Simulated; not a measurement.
**Quasiparticle gap of CdS (Greenockite)**

Aim: the quasiparticle gap of CdS (Greenockite), starting from PBE.

Main program and level: unnamed code; PBE, then G0W0 on it, plane waves, PAW.

**Experimental background.**

- Gap 2.44 eV: direct optical gap from Tauc plot of (alpha h nu)^2; UV-Vis diffuse reflectance, Tauc plot; powder (hydrothermally grown snowflake-like CdS powder, without cocatalyst) (“Electric double layer-mediated polarization field for optimizing photogenerated carrier dynamics and thermodynamics”, 2023, pmc:10275871).

- Gap 2.5963 ± 0.0002 eV: B gap, Gamma7c-Gamma7v, natural isotopic composition; exciton reflectance; bulk crystal (natural CdS) (quoted in “Isotope dependence of band-gap energy”, 2008, arxiv:0807.2152).

- Gap 2.5809 ± 0.0002 eV: A gap, Gamma7c-Gamma9v, natural isotopic composition; exciton reflectance; bulk crystal (natural CdS) (quoted in “Isotope dependence of band-gap energy”, 2008, arxiv:0807.2152).

### 1. The starting structure

Symmetry: P6_3mc, No. 186, hexagonal system. The conventional cell has a = 4.137 Å, b = 4.137 Å, c = 6.714 Å, α = 90.00°, β = 90.00°, γ = 120.00°. Nearest to Cd lie 4 S at 2.52 to 2.53 Å. Nearest to S lie 4 Cd at 2.52 to 2.53 Å. Farther neighbours and most contacts between anions are not listed.

The cell and positions come from the Crystallography Open Database and are kept as given unless a step says otherwise. The default PAW set here is soft_2. Its files were made with PBE.

### 2. Bands along the symmetry lines

The cheap functional maps the bands first; the places of the edges decide which points the dearer methods must see.

This step: DFT, PBE, plane waves, PAW.

File input.yaml:

```yaml
crystal:
  lattice:
    - [4.137, 0.0, 0.0]
    - [-2.0685, 3.5827470955, 0.0]
    - [0.0, 0.0, 6.7144]
  atoms:
    - { symbol: Cd, position: [0.6666666667, 0.3333333333, 0.0] }
    - { symbol: Cd, position: [0.3333333333, 0.6666666667, 0.5] }
    - { symbol: S, position: [0.6666666667, 0.3333333333, 0.375] }
    - { symbol: S, position: [0.3333333333, 0.6666666667, 0.875] }
kpoints:
  mp_grid: { grid: [6, 6, 4] }
  band_path:
    path:
      - [[0.0, 0.0, 0.0], [0.5, 0.0, 0.0], [0.33333333, 0.33333333, 0.0], [0.0, 0.0, 0.0], [0.0, 0.0, 0.5], [0.5, 0.0, 0.5], [0.33333333, 0.33333333, 0.5], [0.0, 0.0, 0.5]]
      - [[0.5, 0.0, 0.5], [0.5, 0.0, 0.0]]
      - [[0.33333333, 0.33333333, 0.5], [0.33333333, 0.33333333, 0.0]]
    npoints: 10
hamiltonian:
  xc: pbe
scf:
  occupations: { method: fermi_dirac, width: 0.02 }
  n_extra_bands: 5
output:
  eigenvalues: true
  write_density: true
  write_potential: true
  elf: true
  volumetric_format: npy
```

The run is started by

```console
dft run input.yaml --threads 3 --pin off --max-ram 92160MiB --backend cuda --events-out ev --progress --plain --runs-dir out --devices 1 --max-vram 13GiB
```

Numbers of over 12 decimals in the logs are rounded to 6 here.

Output:

```text
scf.n_extra_bands = 5 over 26 filled bands (N_el = 52.0): the run solves 31 bands
GPUs: using 1 of 1 available (devices: 1).
Engine: dft, x86_64-unknown-linux-gnu
Pseudopotentials: kind: paw
Pseudopotential: Cd, paw, valence charge 20, recommended cutoff 420 eV (normal), Cd.paw
Pseudopotential: S, paw, valence charge 6, recommended cutoff 420 eV (normal), S.paw
Functional definition: PBE
  parameter kappa = 0.804
  parameter beta = 0.066725
  exchange = pbe_x(kappa = kappa, mu = beta*pi^2/3)
  correlation = pbe_c(beta = beta)
device memory: the entry about to start is reckoned to put 1.3 GiB on a device that reports 36.4 GiB free (of which the cap on the GPU budget leaves the run 13.0 GiB)
GPU FFT provider: cuFFT
GPU libraries: cuBLAS 13.8.2, cuFFT 12.4.0, cuSOLVER 12.3.4
Crystal: 4 atoms, lattice volume = 99.520 Å³
Basis set: ecut = 420 eV, 1943 PW (Γ)
Bands: 31, of which v1, the nominal top of the filled ones, is band 26 counted from 1 (25 counted from 0)
Symmetry: 12 space group operations
Space group: P63mc (ITA 186), of the structure as read, at distance tolerance 4.6e-5 Å
k-points: 21 of 144 (time reversal used)
Non-local potential: Cd, projectors of the file, l = 0: 3, l = 1: 2, l = 2: 2, l = 3: 1
Non-local potential: S, projectors of the file, l = 0: 2, l = 1: 2, l = 2: 2
PAW form: soft (Blöchl's): semilocal exchange-correlation on the pseudo side does not see the compensation charge
PAW one-centre angular grid: Cd, 590 points (default); XC on 64 Gauss nodes
PAW one-centre angular grid: S, 110 points (default); XC on 64 Gauss nodes
Initial density: superposition of atomic densities (neutral atoms: chi_scale 0, normalization atom), corrected by the library's trained network
Initial wavefunctions: pseudopotential atomic-orbital guess
GPU buffer pool allocated for 40500 grid points (all kernels)
GPU transforms: local potential and band sums: pruned to the plane-wave sphere, on 27×27×45
Functional: x = pbe(κ = 0.804, μ = 0.219515), c = pbe(β = 0.066725)
SCF iter   1: F=—  HF=-18315.619153 eV  |F-HF|=—  |Δ(HF+E_count)|=         —  Δρ=6.01e-4  dr2=4.17e-4  ethr=1.77e-3  ⟨swp⟩=6.2  Hψ=2601  notcnv=0
preconditioner: auto → Resta (q_TF=auto, 2.449 Å⁻¹)  ε∞=4.9  [insulator: Δε(μ)=1.213 eV  Ē_g=11.318 eV  σ=0.020 eV  W_gap=1.00  n_scr=22 (ndim 8)  ℏωp=22.3 eV  f_vac=0.127  D(μ)=0.00/eV (n_scr^D=0)  ε∞_Penn≈4.9]
SCF iter   2: F=—  HF=-18315.620566 eV  |F-HF|=—  |Δ(HF+E_count)|=   1.41e-3  Δρ=2.84e-4  dr2=8.86e-5  ethr=8.01e-7  ⟨swp⟩=2.8  Hψ=1440  notcnv=0  defer=12
SCF iter   3: F=—  HF=-18315.621946 eV  |F-HF|=—  |Δ(HF+E_count)|=   1.38e-3  Δρ=1.08e-4  dr2=9.82e-6  ethr=1.70e-7  ⟨swp⟩=2.0  Hψ=1008  notcnv=0  defer=12
SCF iter   4: F=—  HF=-18315.621969 eV  |F-HF|=—  |Δ(HF+E_count)|=   2.24e-5  Δρ=3.97e-5  dr2=1.54e-6  ethr=1.89e-8  ⟨swp⟩=2.0  Hψ=1008  notcnv=0  defer=12
iter 5 did not close the SCF: its close was put off for the readings that it lacked (scf_convergence_deferred on its scf_iter line)
SCF iter   5: F=-18315.621972 eV  HF=-18315.621972 eV  |F-HF|=1.46e-7  |Δ(HF+E_count)|=   3.18e-6  Δρ=8.55e-6  dr2=9.61e-8  ethr=2.96e-9  ⟨swp⟩=2.0  Hψ=1008  notcnv=0  defer=12
SCF iter   6: F=-18315.621972 eV  HF=-18315.621972 eV  |F-HF|=8.70e-9  |Δ(HF+E_count)|=   1.58e-7  Δρ=2.52e-6  dr2=8.89e-9  ethr=1.85e-10  ⟨swp⟩=5.0  Hψ=2342  notcnv=0
SCF 1 converged in 6 iterations: F = -18315.621972 eV  dr2 = 8.89e-9
  greatest PAW one-centre occupation: 1.000 electrons in one spin orbital (limit 2), on the Cd atom at site 1 (counted from 0), in its partial waves of l = 0
device memory: the entry about to start is reckoned to put 1.5 GiB on a device that reports 36.3 GiB free (of which the cap on the GPU budget leaves the run 13.0 GiB)
NSCF: frozen V_eff on 93 k-points
SCF converged after 6 iterations
Free energy (F): -18315.621972 eV
Harris-Foulkes:  -18315.621972 eV  (|F-HF|=8.70e-9)
Internal energy: -18315.621972 eV  (E = F + TS)
E sigma→0 (E₀):  -18315.621972 eV
Fermi energy:    7.483841 eV
--- Per-component energies (eV) ---
  E_band       = -1014.929642
  E_kinetic    = 1223.982297
  E_local      = -8043.200594  (includes V_loc(G=0)·N_el)
  E_nonlocal   = 124.335145
  E_hartree    = 3694.470490
  E_xc         = -547.926912
  E_vxc        = -618.414213  (∫ρ·V_xc dr)
  E_paw        = -9367.586644  (= ΣΔE_a)
  E_vpaw       = -1090.578297  (= ΣTr[D̂ρ^β])
  E_aug_tail   = 0.000032  (compensation charges beyond the density's cutoff)
  E_ewald      = -5399.695785
  E_smearing   = -0.000000  (= −TS)
  E_closure    = -0.000000  (closes the sum)
  Σ components = -18315.621972   (vs F -18315.621972, Δ=0.00e0)
--- Band table (eV; the first three rows and the last of 21) ---
  k-point 0: bands = [... 22 lower, 6.0976, 6.8235, 6.8671, 6.8671, 8.0855, 9.6692, 13.3244, 13.3244, ... 1 higher]
  k-point 1: bands = [... 22 lower, 6.2037, 6.2037, 6.7472, 6.7472, 8.9710, 9.7438, 13.1713, 13.3938, ... 1 higher]
  k-point 2: bands = [... 22 lower, 6.4686, 6.4686, 6.4686, 6.4686, 9.7289, 9.7289, 13.0502, 13.0502, ... 1 higher]
  k-point 20: bands = [... 22 lower, 4.4530, 4.4530, 5.7460, 5.7460, 11.2759, 11.2759, 12.9577, 12.9577, ... 1 higher]
```

Run time: 5.2 s. Hardware: 1 × NVIDIA H100 80GB HBM3 (shared by 6 runs) with 3 threads of AMD EPYC 7R13 (Zen 3), shared host; peak memory 0.93 GiB; 6 s of CPU time.

This step gave:

```yaml
filled_bands: 26
gap: 1.218 eV
valence_top_at: Γ
conduction_bottom_at: Γ
least_direct_gap: 1.218 eV
```

The gap is direct, at Γ.

The electronic bands at the labelled points (eV, zero at the top of the highest nominally filled band):

```csv
point,band 23,band 24,band 25,band 26,band 27,band 28,band 29,band 30
Γ,-0.77,-0.04,0.00,0.00,1.22,2.80,6.46,6.46
halfway,-1.93,-1.37,-0.50,-0.37,2.99,4.01,5.49,6.41
M,-2.65,-1.88,-1.30,-0.74,3.72,3.89,5.11,6.41
halfway,-2.70,-2.18,-1.45,-1.20,4.34,4.70,4.93,6.45
K,-3.09,-1.86,-1.86,-1.62,4.63,5.11,5.11,7.16
halfway,-2.37,-1.66,-0.66,-0.62,3.42,4.54,5.55,5.79
Γ,-0.77,-0.04,0.00,0.00,1.22,2.80,6.46,6.46
halfway,-0.66,-0.66,-0.12,-0.12,2.10,2.88,6.30,6.53
A,-0.40,-0.40,-0.40,-0.40,2.86,2.86,6.18,6.18
halfway,-1.33,-1.33,-0.90,-0.90,3.83,3.83,5.42,5.42
L,-1.34,-1.34,-1.33,-1.33,3.49,3.49,5.39,5.39
halfway,-1.96,-1.96,-1.17,-1.17,4.02,4.02,5.72,5.72
H,-2.41,-2.41,-1.12,-1.12,4.41,4.41,6.09,6.09
halfway,-1.35,-1.35,-1.19,-1.19,4.16,4.16,5.42,5.42
A,-0.40,-0.40,-0.40,-0.40,2.86,2.86,6.18,6.18
jump to L,-1.34,-1.34,-1.33,-1.33,3.49,3.49,5.39,5.39
halfway,-2.15,-1.73,-1.12,-0.92,3.33,3.92,5.58,5.64
M,-2.65,-1.88,-1.30,-0.74,3.72,3.89,5.11,6.41
jump to H,-2.41,-2.41,-1.12,-1.12,4.41,4.41,6.09,6.09
halfway,-2.90,-1.87,-1.48,-1.48,4.80,4.80,5.08,6.75
K,-3.09,-1.86,-1.86,-1.62,4.63,5.11,5.11,7.16
```

Electrostatic potential energy in the ac plane at fractional y = 0.333, with atoms of Cd and S within 0.2 Å of it. With pseudopotentials it is smooth inside the atoms' cores, unlike the true potential.

Ten even steps from '_' (-28 eV) to '@' (12 eV), each cell a mean:
```
@@@@@@@@@@%%++--..__..::++##
@@@@@@@@@@%%##==::::::--**%%
@@@@@@@@@@@@%%##++==++**%%@@
@@@@@@@@@@@@@@%%%%##%%%%@@@@
@@@@@@@@@@@@@@@@@@@@@@@@@@@@
@@@@@@@@@@@@@@@@@@@@@@@@@@@@
@@@@@@@@@@@@@@@@@@@@@@@@@@@@
@@@@@@@@@@@@@@@@@@@@@@@@@@@@
@@@@@@@@@@@@@@@@@@@@@@@@@@@@
@@%%%%%%@@@@@@@@@@@@@@@@@@@@
@@%%%%%%%%@@@@%%##**##%%@@@@
@@%%%%%%@@@@%%++..__..==##@@
@@@@%%@@@@@@##::________**%%
@@@@@@@@@@@@**..__::..__++%%
@@@@@@@@@@@@##::______..**%%
@@@@@@@@@@@@%%**::..::==%%@@
@@@@@@@@@@@@@@%%##**##%%@@@@
@@@@@@@@@@@@@@@@%%%%%%%%@@@@
@@@@@@@@@@@@%%##**++**##%%@@
@@@@@@@@@@@@##++------==##%%
@@@@@@@@@@%%**--::....::++%%
@@@@@@@@@@%%++--..____::==##
```
Columns run along a (4.1 Å; values clipped at the 3rd and 97th percentile), rows up along c (6.7 Å). Atoms in or near the plane, at fractional coordinates: Cd at (0.67, 0.00), S at (0.67, 0.37).

Valence density in the ac plane at fractional y = 0.333, with atoms of Cd and S within 0.2 Å of it. It is the smooth field of the valence electrons, not physical close to the nuclei.

Ten steps, logarithmic in the rise over the least value, from '_' (0 e/Å³) to '@' (24 e/Å³), each cell a mean:
```
............--++%%@@%%##--..
............::==**####++::..
..............::--==--::....
__........______........____
____________________________
____________________________
____________________________
____________________________
____________________________
____....______..........____
................::::::::....
............::----------::..
..______....::----::----::..
..________..::----..::----::
__________..::----------::..
____________..::--------::..
____________....::::::::..__
______________....::::....__
____________....::----::..__
____________..--++**++==::__
__________..::++%%@@%%**--..
__________..--**@@@@@@##==..
```
Columns run along a (4.1 Å), rows up along c (6.7 Å). Atoms in or near the plane, at fractional coordinates: Cd at (0.67, 0.00), S at (0.67, 0.37).

### 3. G0W0 on the 6×6×2 mesh

G0W0 replaces the xc potential by the self-energy, built once from these orbitals. Only a window of levels is corrected, while the sums run over the empty bands that the input names.

This step: G0W0 on PBE, plane waves, PAW.

input.yaml, the sections that differ from step 2:

```yaml
kpoints:
  mp_grid: { grid: [6, 6, 2] }
scf:
  occupations: { method: fixed }
gw:
  n_empty_bands: 639
  ecut_chi: 200.0
  qp_bands: [v2, c2]
  qp_kpoints: band_edges
  screening: { model: contour_deformation }
# crystal, hamiltonian: as in step 2
# output: removed
```

Output:

```text
GPUs: using 1 of 1 available (devices: 1).
[...]
GPU FFT provider: cuFFT
GPU libraries: cuBLAS 13.8.2, cuFFT 12.4.0, cuSOLVER 12.3.4
Crystal: 4 atoms, lattice volume = 99.520 Å³
Basis set: ecut = 420 eV, 1943 PW (Γ)
Bands: 32, of which v1, the nominal top of the filled ones, is band 26 counted from 1 (25 counted from 0)
Symmetry: 12 space group operations
[...]
k-points: 14 of 72
[...]
GPU buffer pool allocated for 40500 grid points (all kernels)
[...]
SCF iter   1: F=—  HF=-18315.619712 eV  |F-HF|=—  |Δ(HF+E_count)|=         —  Δρ=6.08e-4  dr2=4.38e-4  ethr=1.77e-3  ⟨swp⟩=4.0  Hψ=1522  notcnv=0  defer=54
[...]
SCF iter   6: F=-18315.621335 eV  HF=-18315.621335 eV  |F-HF|=7.94e-9  |Δ(HF+E_count)|=   1.67e-7  Δρ=2.03e-6  dr2=5.39e-9  ethr=1.76e-10  ⟨swp⟩=7.3  Hψ=2045  notcnv=0
SCF 1 converged in 6 iterations: F = -18315.621335 eV  dr2 = 5.39e-9
[...]
NSCF: frozen V_eff on 14 k-points, pencils in batches of 32, up to order 128
the band table was solved once the SCF had ended and its energy, with any forces and stress, was formed, with the checks that follow a solve (1681 applications of the Hamiltonian). They found nothing against the state; the energy, forces and stress were not computed again (output.eigenvalues in the input reference)
[...]
NSCF: frozen V_eff on 14 k-points
G₀W₀ screening: q 1/14
[... further progress lines ...]
SCF converged after 6 iterations
Free energy (F): -18315.621335 eV
[...]
Internal energy: -18315.621335 eV  (E = F + TS)
E sigma→0 (E₀):  -18315.621335 eV
Fermi energy:    6.866229 eV
[...]
--- Band table (eV; the first three rows and the last of 14) ---
  k-point 0: bands = [... 22 lower, 6.0969, 6.8244, 6.8662, 6.8662, 8.0854, 9.6690, 13.3240, 13.3240, ... 2 higher]
  k-point 1: bands = [... 22 lower, 6.4678, 6.4678, 6.4678, 6.4678, 9.7287, 9.7287, 13.0507, 13.0507, ... 2 higher]
  k-point 2: bands = [... 22 lower, 5.6736, 5.7824, 6.6202, 6.6820, 9.2237, 10.5252, 12.6143, 13.6757, ... 2 higher]
  k-point 13: bands = [... 22 lower, 4.4524, 4.4524, 5.7464, 5.7464, 11.2761, 11.2761, 12.9576, 12.9576, ... 2 higher]
--- G₀W₀: contour deformation, 7 samples at zero and on the imaginary axis and 1 off it, 72 q-points, 639 empty bands' worth ---
  eigenvalues of the whole cell's RPA ε∞ on this k-mesh (on a slab, of 1 + 4πα/V) = 6.9741, 6.9741, 7.1301; static W/v taken at q = 0 is 0.141615
  bands read: the sum over 665 bands ends inside a degenerate multiplet in 8 slots, whose members it reads at an even weight; the widest, k=1: bands 663 to 666 (counted from 1) at 3/4 each
  gw.qp_kpoints: band_edges: 9 of 14 stored k-points solved, in 1 pass; an edge of the gap read off the rows below is read off those points alone
    valence top: of the k-points left out ik 8 came nearest to being solved in a further pass, in band 26 (counted from 1, as in the quasiparticle table): it holds the edge there only if its correction is more favourable than any solved in that band by at least 0.619 eV; those differ by 0.094 eV
    conduction bottom: of the k-points left out ik 8 came nearest to being solved in a further pass, in band 27 (counted from 1, as in the quasiparticle table): it holds the edge there only if its correction is more favourable than any solved in that band by at least 2.199 eV; those differ by 0.254 eV
    ik  band        ε_KS         Σx   Σc(E_QP)       V_xc       Z   E_QP_lin       E_QP  E_QP is
     0    25      6.8662   -20.8228     1.9947   -18.0644  0.7436     6.0757     6.1025  root
     0    26      6.8662   -20.8228     1.9947   -18.0644  0.7436     6.0757     6.1025  root
     0    27      8.0854    -8.7159    -3.7019   -12.4553  0.7849     8.1230     8.1229  root
     0    28      9.6690    -8.1983    -4.0503   -12.4422  0.7821     9.8637     9.8626  root
     1    25      6.4678   -20.2923     2.1385   -17.3517  0.7411     5.6339     5.6657  root
     1    26      6.4678   -20.2923     2.1385   -17.3517  0.7411     5.6339     5.6657  root
     1    27      9.7287    -8.7118    -3.9961   -12.8607  0.7759     9.8821     9.8815  root
     1    28      9.7287    -8.7118    -3.9961   -12.8607  0.7759     9.8821     9.8815  root
     2    25      6.6202   -20.4944     2.1546   -17.5392  0.7410     5.7877     5.8196  root
     2    26      6.6820   -20.5828     2.0672   -17.7334  0.7422     5.8706     5.8999  root
     2    27      9.2237    -9.7428    -3.6785   -13.4959  0.7719     9.2985     9.2983  root
     2    28     10.5252    -8.6684    -4.2214   -13.1394  0.7712    10.7767    10.7748  root
     3    25      6.2110   -19.9388     2.2124   -16.9069  0.7391     5.3566     5.3914  root
     3    26      6.2110   -19.9388     2.2124   -16.9069  0.7391     5.3566     5.3914  root
     3    27     10.4700    -8.9908    -4.1976   -13.3894  0.7665    10.6723    10.6711  root
     3    28     10.4700    -8.9908    -4.1976   -13.3894  0.7665    10.6723    10.6711  root
     4    25      6.0391   -19.6258     2.2717   -16.5180  0.7379     5.1651     5.2030  root
     4    26      6.3104   -20.0702     2.2017   -17.0547  0.7389     5.4623     5.4966  root
     4    27     10.3096    -8.8506    -4.1796   -13.2319  0.7675    10.5123    10.5113  root
     4    28     10.8728    -7.8668    -4.1447   -12.2391  0.7776    11.1021    11.1005  root
     5    25      5.7437   -19.3031     2.3522   -16.1025  0.7344     4.8550     4.8953  root
     5    26      5.7437   -19.3031     2.3522   -16.1025  0.7344     4.8550     4.8953  root
     5    27     10.5811    -7.8488    -4.1061   -12.1278  0.7767    10.7549    10.7540  root
     5    28     10.5811    -7.8488    -4.1061   -12.1278  0.7767    10.7549    10.7540  root
     6    25      5.5650   -19.0465     2.3983   -15.7840  0.7346     4.6575     4.7008  root
     6    26      6.1280   -19.7944     2.2577   -16.7094  0.7373     5.2646     5.3008  root
     6    27     10.5913    -8.5435    -4.2675   -13.0564  0.7700    10.8386    10.8367  root
     6    28     10.7541    -7.7542    -4.0242   -11.9697  0.7812    10.9464    10.9453  root
     7    25      5.5382   -19.1707     2.4261   -15.8871  0.7319     4.6384     4.6809  root
     7    26      5.5382   -19.1707     2.4261   -15.8871  0.7319     4.6384     4.6809  root
     7    27     10.3530    -7.6581    -4.0037   -11.8121  0.7818    10.5040    10.5033  root
     7    28     10.3530    -7.6581    -4.0037   -11.8121  0.7818    10.5040    10.5033  root
    13    25      5.7464   -19.2572     2.3765   -16.0294  0.7333     4.8544     4.8952  root
    13    26      5.7464   -19.2572     2.3765   -16.0294  0.7333     4.8544     4.8952  root
    13    27     11.2761    -8.3301    -4.4016   -13.0227  0.7692    11.5700    11.5671  root
    13    28     11.2761    -8.3301    -4.4016   -13.0227  0.7692    11.5700    11.5671  root
```

Wall time 48 s (1 × NVIDIA H100 80GB HBM3 (shared by 6 runs) with 3 threads); peak memory 2.3 GiB; 80 s of CPU time.

Numbers from this step:

| Item | Value |
| --- | --- |
| bands summed | 665 |
| RPA ε∞ on this mesh (eigenvalues) | 6.974, 6.974, 7.130 |
| plane waves in the screening matrix | 627 |
| q-points in the mesh | 72 |
| G0W0 gap on the mesh | 2.020 eV |
| k of the valence top | 0, 0, 0 |
| k of the conduction bottom | 0, 0, 0 |
| starting gap on the mesh | 1.219 eV |
| Z at the valence top | 0.7436 |
| Z at the conduction bottom | 0.7849 |
| least direct G0W0 gap on the computed points | 2.020 eV |

The gap on the mesh goes from 1.22 eV to 2.02 eV, a correction of +0.80 eV. Between the two edge states, bare exchange in place of the xc potential would open the gap by 6.50 eV, and correlation takes back 5.70 eV.

Limits: finite bands, cutoff and mesh; no spin-orbit coupling; coarse k mesh. v1 is the top filled band, c1 the lowest empty one. Levels before and after the correction, in eV, zero at the valence-band top of each column:

```csv
,conduction bottom,valence top
Kohn-Sham,1.22,0.00
G0W0,2.02,0.00
```

```csv
,level,occupation,energy (eV)
Kohn-Sham,Γ v2-v1,2,0.000
Kohn-Sham,Γ c1,0,1.219
Kohn-Sham,Γ c2,0,2.803
G0W0,Γ v2-v1,2,0.000
G0W0,Γ c1,0,2.020
G0W0,Γ c2,0,3.760
```

How the two edges are built up, in eV (the quasiparticle level is the starting level plus Σx plus Σc less Vxc):

```csv
run,edge,start,Σx,Σc,Vxc,Z,QP
G0W0,valence top,6.87,-20.82,1.99,-18.06,0.74,6.10
G0W0,conduction bottom,8.09,-8.72,-3.70,-12.46,0.78,8.12
```

(Part 1 of 2 ends here.)

[Paths, hosts, dates, memory and timing lines, banners, echoed tables and standing remarks are left out of the program output.]

[Logs are printed without paths, hosts, clocks, repeated set-up lines and the standing remarks that a program may print on its own settings, such as how far it seeks lower states.]

[Runs of the session that timed out or met a known fault of the program may be left out.]

[Cells called generated may have been cut or substituted from an entry of the Crystallography Open Database or the Materials Project.]

[Hosts, paths, dates, database ids (printed as entryN), source tags and the programs' standing remarks are cut or masked in the printed files.]
